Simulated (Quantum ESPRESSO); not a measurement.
# Sn K ELNES/XANES of SnP (Fm-3m) from DFT

Aim: the near-edge shape at the Sn K edge of SnP (Fm-3m), and what the core hole does to it.

Main program and level: Quantum ESPRESSO 7.5; X-ray absorption near-edge structure, plane-wave PAW LDA, one-electron final states by a Lanczos continued fraction.

**1. Starting point**

Symmetry: Fm-3m, No. 225, cubic system. The conventional cell has a = 5.559 Å, b = 5.559 Å, c = 5.559 Å, α = 90.00°, β = 90.00°, γ = 90.00°. Sn has 6 P at 2.78 Å nearest. Nearest to P lie 6 Sn at 2.78 Å. Farther neighbours are not listed.

**2. Ground state of the crystal**

The ground state comes first: it tells whether the system has a gap, which decides how the excited electron is treated.

Input file scf.in:

```
&control
   calculation='scf', prefix='x', pseudo_dir='../pp', outdir='tmp', tprnfor=.true.
/
&system
   ibrav=0, nat=2, ntyp=2, nbnd=14
   ecutwfc=47, ecutrho=280
   occupations='smearing', smearing='mv', degauss=0.015
/
&electrons
   conv_thr=2.0e-08, electron_maxstep=120
   mixing_beta=0.5
/
ATOMIC_SPECIES
Sn3 1.0 Sn.lda-dn-kjpaw.UPF
P 1.0 P.lda-nl-kjpaw.UPF
CELL_PARAMETERS angstrom
  0.00000000 2.77933635 2.77933635
  2.77933635 0.00000000 2.77933635
  2.77933635 2.77933635 0.00000000
ATOMIC_POSITIONS crystal
Sn3  0.50000000 0.50000000 0.50000000
P    0.00000000 0.00000000 0.00000000
K_POINTS automatic
8 8 8 0 0 0
```

Input file Sn.lda-dn-kjpaw.ld1.in:

```
&input
   title='Sn', zed=50., rel=1, iswitch=3, dft='PZ',
   config='[Kr] 5s2 5p2 4d10'
/
&inputp
   file_pseudopw='Sn.lda-dn-kjpaw.UPF', author='',
   lpaw=.true.,
   pseudotype=3,
   lloc=-1,
   rcloc=1.9,
   which_augfun='PSQ',
   rmatch_augfun_nc=.true.,
   nlcc=.true.,
   new_core_ps=.true.,
   rcore=1.2,
   tm=.true.,
   lgipaw_reconstruction=.true., use_paw_as_gipaw=.true.
/
6
5S  1  0  2.00  0.00  1.80  2.00  0.0
5S  1  0  0.00  3.00  1.80  2.00  0.0
5P  2  1  2.00  0.00  2.00  2.30  0.0
5P  2  1  0.00  6.00  2.00  2.30  0.0
4D  3  2 10.00  0.00  1.30  1.60  0.0
4D  3  2  0.00  4.50  1.30  1.60  0.0
```

Input file P.lda-nl-kjpaw.ld1.in:

```
&input
   title='P', zed=15., rel=1, iswitch=3, dft='PZ',
   config='[Ne] 3s2 3p3 3d-1'
/
&inputp
   file_pseudopw='P.lda-nl-kjpaw.UPF', author='',
   lpaw=.true.,
   pseudotype=3,
   lloc=2,
   which_augfun='PSQ',
   rmatch_augfun_nc=.true.,
   nlcc=.true.,
   new_core_ps=.true.,
   rcore=1.5,
   tm=.true.,
   lgipaw_reconstruction=.true., use_paw_as_gipaw=.true.
/
5
3S  1  0  2.00  0.00  1.50  1.80  0.0
3S  1  0  0.00  6.00  1.50  1.80  0.0
3P  2  1  3.00  0.00  1.50  1.80  0.0
3P  2  1  0.00  3.00  1.50  1.80  0.0
3D  3  2  0.00  1.50  1.70  1.70  0.0
```

Command:

```sh
$ OMP_NUM_THREADS=1 mpirun --oversubscribe --bind-to none -np 4 pw.x -nk 4 -in scf.in > scf.out
```

Output:

```text
     [... banner and references ...]
using ibrav=0 with symmetry is DISCOURAGED, use correct ibrav instead

     G-vector sticks info
     --------------------

     Using Slab Decomposition

     bravais-lattice index     =            0
     lattice parameter (alat)  =       7.4277  a.u.
     unit-cell volume          =     289.7677 (a.u.)^3
     number of atoms/cell      =            2
     number of atomic types    =            2
     number of electrons       =        19.00
     number of Kohn-Sham states=           14
     kinetic-energy cutoff     =      47.0000  Ry
     charge density cutoff     =     280.0000  Ry
     scf convergence threshold =      2.0E-08
     mixing beta               =       0.5000
     number of iterations used =            8  plain     mixing
     Exchange-correlation= SLA  PZ   NOGX NOGC
                           (   1   1   0   0   0   0   0)

     celldm(1)=   7.427711  celldm(2)=   0.000000  celldm(3)=   0.000000
     celldm(4)=   0.000000  celldm(5)=   0.000000  celldm(6)=   0.000000

     crystal axes: (cart. coord. in units of alat)
               a(1) = (   0.000000   0.707107   0.707107 )
               a(2) = (   0.707107   0.000000   0.707107 )
               a(3) = (   0.707107   0.707107   0.000000 )

     reciprocal axes: (cart. coord. in units 2 pi/alat)
               b(1) = ( -0.707107  0.707107  0.707107 )
               b(2) = (  0.707107 -0.707107  0.707107 )
               b(3) = (  0.707107  0.707107 -0.707107 )

     PseudoPot. #1 for Sn:     Pseudo is Projector augmented-wave + core cor, Zval = 14.0

     ../pp/P.lda-nl-kjpaw.UPF
     Pseudo is Projector augmented-wave + core cor, Zval =  5.0
     Shape of augmentation charge: PSQ
     Using radial grid of 1147 points,  4 beta functions with:
                l(1) =   0
                l(2) =   0
                l(3) =   1
                l(4) =   1
     Q(r) pseudized with 0 coefficients

     atomic species   valence    mass     pseudopotential
     Sn3              14.00     1.00000     Sn( 1.00)
     P                 5.00     1.00000     P ( 1.00)

     48 Sym. Ops., with inversion, found

   Cartesian axes

     site n.     atom                  positions (alat units)
         1        Sn3    tau(   1) = (   0.7071068   0.7071068   0.7071068  )
         2        P      tau(   2) = (   0.0000000   0.0000000   0.0000000  )

     number of k points=    29  Marzari-Vanderbilt smearing, width (Ry)=  0.0150
                       cart. coord. in units 2pi/alat
        k(    1) = (   0.0000000   0.0000000   0.0000000), wk =   0.0039062
        k(    2) = (   0.0883883   0.0883883  -0.0883883), wk =   0.0312500
        k(    3) = (   0.1767767   0.1767767  -0.1767767), wk =   0.0312500
        k(    4) = (   0.2651650   0.2651650  -0.2651650), wk =   0.0312500
        k(    5) = (  -0.3535534  -0.3535534   0.3535534), wk =   0.0156250
[...]
k(   27) = (   0.0000000  -0.3535534   0.5303301), wk =   0.0937500
        k(   28) = (  -0.7071068   0.1767767  -0.0000000), wk =   0.0468750
        k(   29) = (  -0.7071068   0.3535534   0.0000000), wk =   0.0234375

     Dense  grid:    22995 G-vectors     FFT dimensions: (  40,  40,  40)

     Smooth grid:    12627 G-vectors     FFT dimensions: (  36,  36,  36)

     Initial potential from superposition of free atoms

     starting charge      18.9988, renormalised to      19.0000
     Starting wfcs are   13 randomized atomic wfcs +    1 random wfcs
     Checking if some PAW data can be deallocated...

     per-process dynamical memory:    27.0 Mb

     Self-consistent Calculation

     iteration #  1     ecut=    47.00 Ry     beta= 0.50
     Davidson diagonalization with overlap
     ethr =  1.00E-02,  avg # of iterations =  4.1

     Threshold (ethr) on eigenvalues was too large:
     Diagonalizing with lowered threshold

     Davidson diagonalization with overlap
[...]
ethr =  2.08E-09,  avg # of iterations =  3.2

     total energy              =    -484.61400861 Ry
     estimated scf accuracy    <       0.00000003 Ry

     iteration #  7     ecut=    47.00 Ry     beta= 0.50
     Davidson diagonalization with overlap
     ethr =  1.33E-10,  avg # of iterations =  2.3

     End of self-consistent calculation

          k = 0.0000 0.0000 0.0000 (  1591 PWs)   bands (ev):

   -11.4014 -11.4014 -11.3930 -11.3930 -11.3930  -3.1204   8.1168   8.7893
     8.7893   8.7893  15.8419  15.9280  15.9280  15.9280

          k = 0.0884 0.0884-0.0884 (  1555 PWs)   bands (ev):

   -11.4033 -11.4033 -11.3923 -11.3889 -11.3889  -2.9153   6.4121   8.8080
     8.8080  10.0971  14.6272  14.6272  14.6394  16.3341

          k = 0.1768 0.1768-0.1768 (  1573 PWs)   bands (ev):

   -11.4095 -11.4095 -11.3906 -11.3771 -11.3771  -2.3113   4.3270   8.8993
     8.8993  10.9354  13.0394  13.0394  13.5791  16.8421

          k = 0.2652 0.2652-0.2652 (  1585 PWs)   bands (ev):

   -11.4161 -11.4161 -11.3892 -11.3649 -11.3649  -1.3754   2.4165   9.0938
     9.0938  11.1004  11.8469  11.8469  12.9244  18.3574

          k =-0.3536-0.3536 0.3536 (  1568 PWs)   bands (ev):

   -11.4188 -11.4188 -11.3887 -11.3598 -11.3598  -0.6332   1.3360   9.2353
     9.2353  11.0888  11.3596  11.3596  12.7006  19.9037

          k = 0.1768 0.0000 0.0000 (  1555 PWs)   bands (ev):

[...]
k = 0.2652 0.0884-0.0884 (  1565 PWs)   bands (ev):

[...]
k = 0.3536 0.1768-0.1768 (  1575 PWs)   bands (ev):

[...]
k =-0.2652-0.4419 0.4419 (  1567 PWs)   bands (ev):

[...]
k =-0.1768-0.3536 0.3536 (  1574 PWs)   bands (ev):

[...]
k =-0.0884-0.2652 0.2652 (  1573 PWs)   bands (ev):

[...]
k = 0.0000-0.1768 0.1768 (  1564 PWs)   bands (ev):

[...]
k = 0.3536 0.0000 0.0000 (  1587 PWs)   bands (ev):

[...]
k = 0.4419 0.0884-0.0884 (  1576 PWs)   bands (ev):

[...]
k =-0.1768-0.5303 0.5303 (  1586 PWs)   bands (ev):

[...]
k = 0.0000-0.3536 0.3536 (  1564 PWs)   bands (ev):

[...]
k = 0.5303-0.0000 0.0000 (  1588 PWs)   bands (ev):

[...]
k = 0.0000-0.5303 0.5303 (  1580 PWs)   bands (ev):

[...]
k =-0.7071 0.0000 0.0000 (  1588 PWs)   bands (ev):

[...]
k = 0.3536 0.1768 0.0000 (  1576 PWs)   bands (ev):

[...]
k =-0.1768-0.3536 0.5303 (  1570 PWs)   bands (ev):

[...]
k =-0.1768-0.5303 0.7071 (  1577 PWs)   bands (ev):

[...]
k =-0.0884-0.4419 0.6187 (  1581 PWs)   bands (ev):

[...]
k = 0.0000-0.3536 0.5303 (  1576 PWs)   bands (ev):

   -11.4346 -11.4022 -11.3794 -11.3755 -11.3544  -0.1111   2.4726   5.2512
     6.5878  10.5914  12.1904  15.6229  15.7833  18.3079

          k =-0.7071 0.1768-0.0000 (  1588 PWs)   bands (ev):

   -11.4526 -11.4026 -11.3882 -11.3567 -11.3469   0.1309   3.5526   4.2224
     6.0016   8.4099  13.5870  15.2352  17.8645  18.0725

          k =-0.7071 0.3536 0.0000 (  1604 PWs)   bands (ev):

   -11.4415 -11.3973 -11.3800 -11.3800 -11.3469   0.3056   2.8504   4.9848
     4.9848  10.8357  12.4108  15.7454  15.7454  19.1560

     the Fermi energy is     9.9870 ev

!    total energy              =    -484.61400861 Ry
     total all-electron energy =    -13026.070048 Ry
     estimated scf accuracy    <          2.4E-09 Ry
     smearing contrib. (-TS)   =      -0.00003689 Ry
     internal energy E=F+TS    =    -484.61397172 Ry

     The total energy is F=E-TS. E is the sum of the following terms:
     one-electron contribution =     -50.90068170 Ry
     hartree contribution      =      39.76365478 Ry
     xc contribution           =     -51.74540044 Ry
     ewald contribution        =    -110.98402199 Ry
     one-center paw contrib.   =    -310.74752237 Ry

     convergence has been achieved in   7 iterations

     Forces acting on atoms (cartesian axes, Ry/au):

     atom    1 type  1   force =    -0.00000000    0.00000000    0.00000000
     atom    2 type  2   force =     0.00000000   -0.00000000    0.00000000

     Total force =     0.000000     Total SCF correction =     0.000000

     XML data file, charge density, pseudopotentials, collected wavefunctions

=------------------------------------------------------------------------------=
   JOB DONE.
=------------------------------------------------------------------------------=
```

Elapsed: 3.9 s, on 4 MPI ranks of Intel Xeon Platinum 8488C (Sapphire Rapids), shared host; peak memory 0.08 GiB; 15 s of CPU time.

Absorbing atoms carry a label of their own (element plus a letter or digit), as the spectrum program needs them as separate species.

The mesh shows no gap, so the system is treated as a metal and the core electron is put at the Fermi level (neutral cell).

**3. Spectrum without a core hole, Sn atom 1**

This cheap baseline ignores the attraction of the hole: it shows the absorber's empty states as they are in the ground state.

The absorber has 6 P at 2.78 Å (octahedral, site symmetry m-3m).

Input file xspectra.in:

```
&input_xspectra
   calculation='xanes_dipole', edge='K'
   prefix='x', outdir='tmp', xiabs=1, xe0=9.987
   xonly_plot=.false., x_save_file='xanes.sav'
   xniter=3000, xcheck_conv=20, xerror=0.005
   xcoordcrys=.false., xepsilon(1)=1, xepsilon(2)=0, xepsilon(3)=0
/
&plot
   xnepoint=501, xemin=-10, xemax=70, terminator=.true., cut_occ_states=.true.
   xgamma=0.4
/
&pseudos
   filecore='../Sn.wfc'
/
&cut_occ
   cut_desmooth=0.1, cut_stepl=0.05, cut_stepu=0.05, cut_ierror=1e-5
/
7 7 7 0 0 0
```

Command:

```sh
$ OMP_NUM_THREADS=1 mpirun --oversubscribe --bind-to none -np 4 xspectra.x -nk 4 -in xspectra.in > xspectra.out
```

Output:

```text
     [... banner and references ...]
Reading input_file

     calculation: xanes_dipole

     xepsilon  [cartesian coordinates]:   1.000000   0.000000   0.000000

     xonly_plot: FALSE
        => complete calculation: Lanczos + spectrum plot

     filecore (core-wavefunction file): ../Sn.wfc

     main plot parameters:
        cut_occ_states: TRUE
        gamma_mode:  constant
        -> using xgamma [eV]:  0.40
        xemin [eV]: -10.00
        xemax [eV]:  70.00
        xnepoint:  501
        xe0 [eV]:   9.987000 (energy zero read in input file)

[...]
x_save_file name:
     ->  xanes.sav
     x_save_file version:  2

     ... End STEP 1 ...

     ... Begin STEP 2 ...

     The spectrum is calculated using the following parameters:
        xe0 [eV]:    9.9870
        the occupied states are elimintate from the spectrum
        xemin [eV]: -10.00
        xemax [eV]:  70.00
        xnepoint:  501
        constant broadening parameter [eV]:    0.400
        Core level energy [eV]: -0.2920E+05
         (from electron binding energy of neutral atoms in X-ray data booklet)

     Cross-section successfully written in xanes.dat

     ... End STEP 2 ...

                                END JOB XSpectra
```

It took 20 s on 4 MPI ranks; peak memory 0.08 GiB; 79 s of CPU time.

The core hole lives too briefly for so narrow a line (tabulated full width 8.5 eV). The run keeps xgamma small, and the tables are broadened afterwards: Lorentzian half width 4.25 eV (not a setting of the program: the run's 0.4 eV curve was folded afterwards with a further Lorentzian).

The Sn K spectrum, Sn atom 1, no core hole (energy from the energy zero of the input (xe0, at the border of filled and empty states); intensity scaled to a mean of 1 over the first 20 eV; folded afterwards to Lorentzian half width 4.25 eV; the points at xe0, where the cut of filled states can leave a spike, are interpolated):

```csv
E (eV),intensity
-2.0,0.43
-1.0,0.52
0.0,0.62
1.0,0.73
2.0,0.84
3.0,0.93
4.0,1.00
5.0,1.05
6.0,1.08
7.0,1.10
8.0,1.09
9.0,1.08
10.0,1.06
11.0,1.04
12.0,1.03
13.0,1.02
14.0,1.01
15.0,1.02
16.0,1.02
17.0,1.03
18.0,1.03
19.0,1.02
20.0,1.00
21.0,0.98
22.0,0.96
23.0,0.94
24.0,0.94
25.0,0.95
26.0,0.97
27.0,1.00
28.0,1.02
29.0,1.04
30.0,1.05
31.0,1.05
32.0,1.06
```

Main maxima below 30 eV (height): 7.3 eV (1.10) and 17.5 eV (1.03). A K edge sees empty p states on the absorber.

**4. Reference energy of the supercell**

The photon energy needs a difference of total energies, so the cell and mesh of the coming hole run are first run without a hole.

Input file scf.in:

```
&control
   calculation='scf', prefix='x', pseudo_dir='../pp', outdir='tmp', tprnfor=.true.
/
&system
   ibrav=0, nat=8, ntyp=2, nbnd=47
   ecutwfc=47, ecutrho=280
   occupations='smearing', smearing='mv', degauss=0.015
/
&electrons
   conv_thr=8.0e-08, electron_maxstep=120
   mixing_beta=0.5
/
ATOMIC_SPECIES
Sn 1.0 Sn.lda-dn-kjpaw.UPF
P 1.0 P.lda-nl-kjpaw.UPF
CELL_PARAMETERS angstrom
  0.00000000 0.00000000 5.55867269
  5.55867269 0.00000000 0.00000000
  0.00000000 5.55867269 0.00000000
ATOMIC_POSITIONS crystal
Sn   0.50000000 0.50000000 0.50000000
Sn   0.50000000 0.00000000 0.00000000
Sn   0.00000000 0.00000000 0.50000000
Sn   0.00000000 0.50000000 0.00000000
P    0.00000000 0.00000000 0.00000000
P    0.00000000 0.50000000 0.50000000
P    0.50000000 0.50000000 0.00000000
P    0.50000000 0.00000000 0.50000000
K_POINTS automatic
5 5 5 0 0 0
```

Command:

```sh
$ OMP_NUM_THREADS=1 mpirun --oversubscribe --bind-to none -np 4 pw.x -nk 4 -in scf.in > scf.out
```

Output:

```text
     [... banner and references ...]
[banner, memory and clock lines left out]
Found identity + (  0.0000  0.5000  0.5000) symmetry
     This is a supercell, fractional translations are disabled
     using ibrav=0 with symmetry is DISCOURAGED, use correct ibrav instead

     G-vector sticks info

     bravais-lattice index     =            0
     lattice parameter (alat)  =      10.5044  a.u.
     unit-cell volume          =    1159.0706 (a.u.)^3
[...]
atom    1 type  1   force =     0.00000000    0.00000000    0.00000000
     atom    2 type  1   force =     0.00000000    0.00000000    0.00000000
     atom    3 type  1   force =     0.00000000    0.00000000    0.00000000
[...]
atom    7 type  2   force =     0.00000000    0.00000000    0.00000000
     atom    8 type  2   force =     0.00000000    0.00000000    0.00000000

     Total force =     0.000000     Total SCF correction =     0.000000

     XML data file, charge density, pseudopotentials, collected wavefunctions
[key lines of the parts left out:]
!    total energy              =   -1938.45667989 Ry
the Fermi energy is    10.0571 ev
convergence has been achieved in   9 iterations
```

It took 15 s on 4 MPI ranks; peak memory 0.21 GiB.

Reference energy: -708914.855 eV with the cores included.

**5. The atom with a core hole**

The frozen core must hold the hole, so the absorber gets a data set of its own.

Input file Sn.lda-dn-kjpaw-1sch.ld1.in:

```
&input
   title='Sn', zed=50., rel=1, iswitch=3, dft='PZ',
   config='1s1 2s2 2p6 3s2 3p6 3d10 4s2 4p6 5s2 5p3 4d10'
/
&inputp
   file_pseudopw='Sn.lda-dn-kjpaw-1sch.UPF', author='',
   lpaw=.true.,
   pseudotype=3,
   lloc=-1,
   rcloc=1.9,
   which_augfun='PSQ',
   rmatch_augfun_nc=.true.,
   nlcc=.true.,
   new_core_ps=.true.,
   rcore=1.2,
   tm=.true.,
   zval=15,
   lgipaw_reconstruction=.true., use_paw_as_gipaw=.true.
/
6
5S  1  0  2.00  0.00  1.80  2.00  0.0
5S  1  0  0.00  3.00  1.80  2.00  0.0
5P  2  1  3.00  0.00  2.00  2.30  0.0
5P  2  1  0.00  6.00  2.00  2.30  0.0
4D  3  2  10.00  0.00  1.30  1.60  0.0
4D  3  2  0.00  4.50  1.30  1.60  0.0
```

Command:

```sh
$ ld1.x < Sn.lda-dn-kjpaw-1sch.ld1.in > Sn.lda-dn-kjpaw-1sch.ld1.out
```

Output:

```text
     [... banner and references ...]
PAW data will be used for GIPAW calculation
     --------------------------- All-electron run ----------------------------

     Sn
     scalar relativistic calculation

     atomic number is 50.00
     dft =PZ   lsd =0 sic =0 latt =0  beta=0.20 tr2=1.0E-14
     Exchange-correlation= PZ
                           (   1   1   0   0   0   0   0)
     mesh =1243 r(mesh) = 100.78374 a.u. xmin = -7.00 dx = 0.01250
     1 Ry =  13.60569312 eV, c = 137.03599908

     n l     nl                  e(Ry)          e(Ha)          e(eV)
     1 0     1S 1( 1.00)     -2178.3538     -1089.1769    -29638.0132
     2 0     2S 1( 2.00)      -334.3177      -167.1588     -4548.6235
     2 1     2P 1( 6.00)      -303.5703      -151.7852     -4130.2848
[...]
3 2     3D 1(10.00)       -38.0308       -19.0154      -517.4355
[...]
4 2     4D 1(10.00)        -2.4850        -1.2425       -33.8096

     final scf error:  5.2E-15 reached in  44 iterations

     Etot =  -10190.892875 Ry,   -5095.446438 Ha, -138654.161107 eV

     Ekin =   10562.472968 Ry,    5281.236484 Ha,  143709.765817 eV
     Encl =  -25145.689150 Ry,  -12572.844575 Ha, -342124.529940 eV
     Eh   =    4680.620857 Ry,    2340.310429 Ha,   63683.091009 eV
     Exc  =    -288.297550 Ry,    -144.148775 Ha,   -3922.487994 eV

     normalization and overlap integrals

     s(1S/1S) =  1.000000  <r> =   0.0289  <r2> =    0.0011  r(max) =   0.0188
     s(1S/2S) = -0.013463
     s(1S/3S) = -0.005650
     s(1S/4S) = -0.002550
[...]
s(2S/2S) =  1.000000  <r> =   0.1238  <r2> =    0.0181  r(max) =   0.1054
[...]
s(2P/2P) =  1.000000  <r> =   0.1074  <r2> =    0.0141  r(max) =   0.0832
[...]
Encl =  -25145.689150 Ry,  -12572.844575 Ha, -342124.529940 eV
     Eh   =    4680.620857 Ry,    2340.310429 Ha,   63683.091009 eV
     Exc  =    -288.297550 Ry,    -144.148775 Ha,   -3922.487994 eV

     normalization and overlap integrals

[...]
s(3S/5S) = -0.000336
[...]
s(3P/5P) = -0.000227
     s(3D/3D) =  1.000000  <r> =   0.3054  <r2> =    0.1106  r(max) =   0.2436
     s(3D/4D) = -0.000575
     s(4S/4S) =  1.000000  <r> =   0.7959  <r2> =    0.7170  r(max) =   0.7229
     s(4S/5S) = -0.000211
     s(4P/4P) =  1.000000  <r> =   0.8533  <r2> =    0.8320  r(max) =   0.7599
     s(4P/5P) = -0.000141
     s(5S/5S) =  1.000000  <r> =   2.2326  <r2> =    5.6810  r(max) =   1.8926
     s(5P/5P) =  1.000000  <r> =   2.9023  <r2> =    9.8115  r(max) =   2.3408
     s(4D/4D) =  1.000000  <r> =   1.0300  <r2> =    1.2551  r(max) =   0.8504

     ------------------------ End of All-electron run ------------------------

     ---------------------- Testing the pseudopotential ----------------------

     Sn
     scalar relativistic calculation

     atomic number is 50.00   valence charge is 15.00
     dft = SLA  PZ   NOGX NOGC   lsd =0 sic =0 latt =0  beta=0.20 tr2=1.0E-14
     mesh =1243 r(mesh) = 100.78374 xmin = -7.00 dx = 0.01250

     n l     nl             e AE (Ry)        e PS (Ry)    De AE-PS (Ry)
     1 0     5S   1( 2.00)       -0.94713       -0.94713        0.00000
     2 1     5P   1( 3.00)       -0.36885       -0.36886        0.00000
     3 2     4D   1(10.00)       -2.48496       -2.48496        0.00000

     eps = 5.3E-15  iter =  3

     Etot =  -10190.892875 Ry,   -5095.446438 Ha, -138654.161107 eV
     Etotps =  -423.811402 Ry,    -211.905701 Ha,   -5766.247881 eV

     Ekin =     296.539723 Ry,     148.269862 Ha,    4034.628475 eV
     Encl =    -572.611841 Ry,    -286.305921 Ha,   -7790.780992 eV
     Ehrt =     140.558260 Ry,      70.279130 Ha,    1912.392556 eV
     Ecxc =    -288.297545 Ry,    -144.148772 Ha,   -3922.487920 eV
     (Ecc =     -23.285519 Ry,     -11.642759 Ha,    -316.815619 eV)

     ---------------------- End of pseudopotential test ----------------------
```

Run time: 0.95 s. Hardware: 1 MPI rank; peak memory 0.13 GiB.

Removing the core electron and adding it to the valence shell costs the free atom 29290.9 eV.

(Continued in part 2 of 4.)

[Banner, clock and machine lines of the logs are left out without a mark of their own.]

[Logs are printed without paths, hosts, clocks, repeated set-up lines and the standing remarks that a program may print on its own settings, such as how far it seeks lower states.]

[Hosts, paths, dates, database ids (printed as entryN), source tags and the programs' standing remarks are cut or masked in the printed files.]

[Lists of maxima count a maximum above −3 eV only where it reaches 4 % of the highest in the window and stands out from its surroundings by 2 % of it (1.5 % where it reaches 55 %); shoulders and weaker maxima are passed over, and of the rest the first, up to two pre-edge ones and the few strongest are named.]
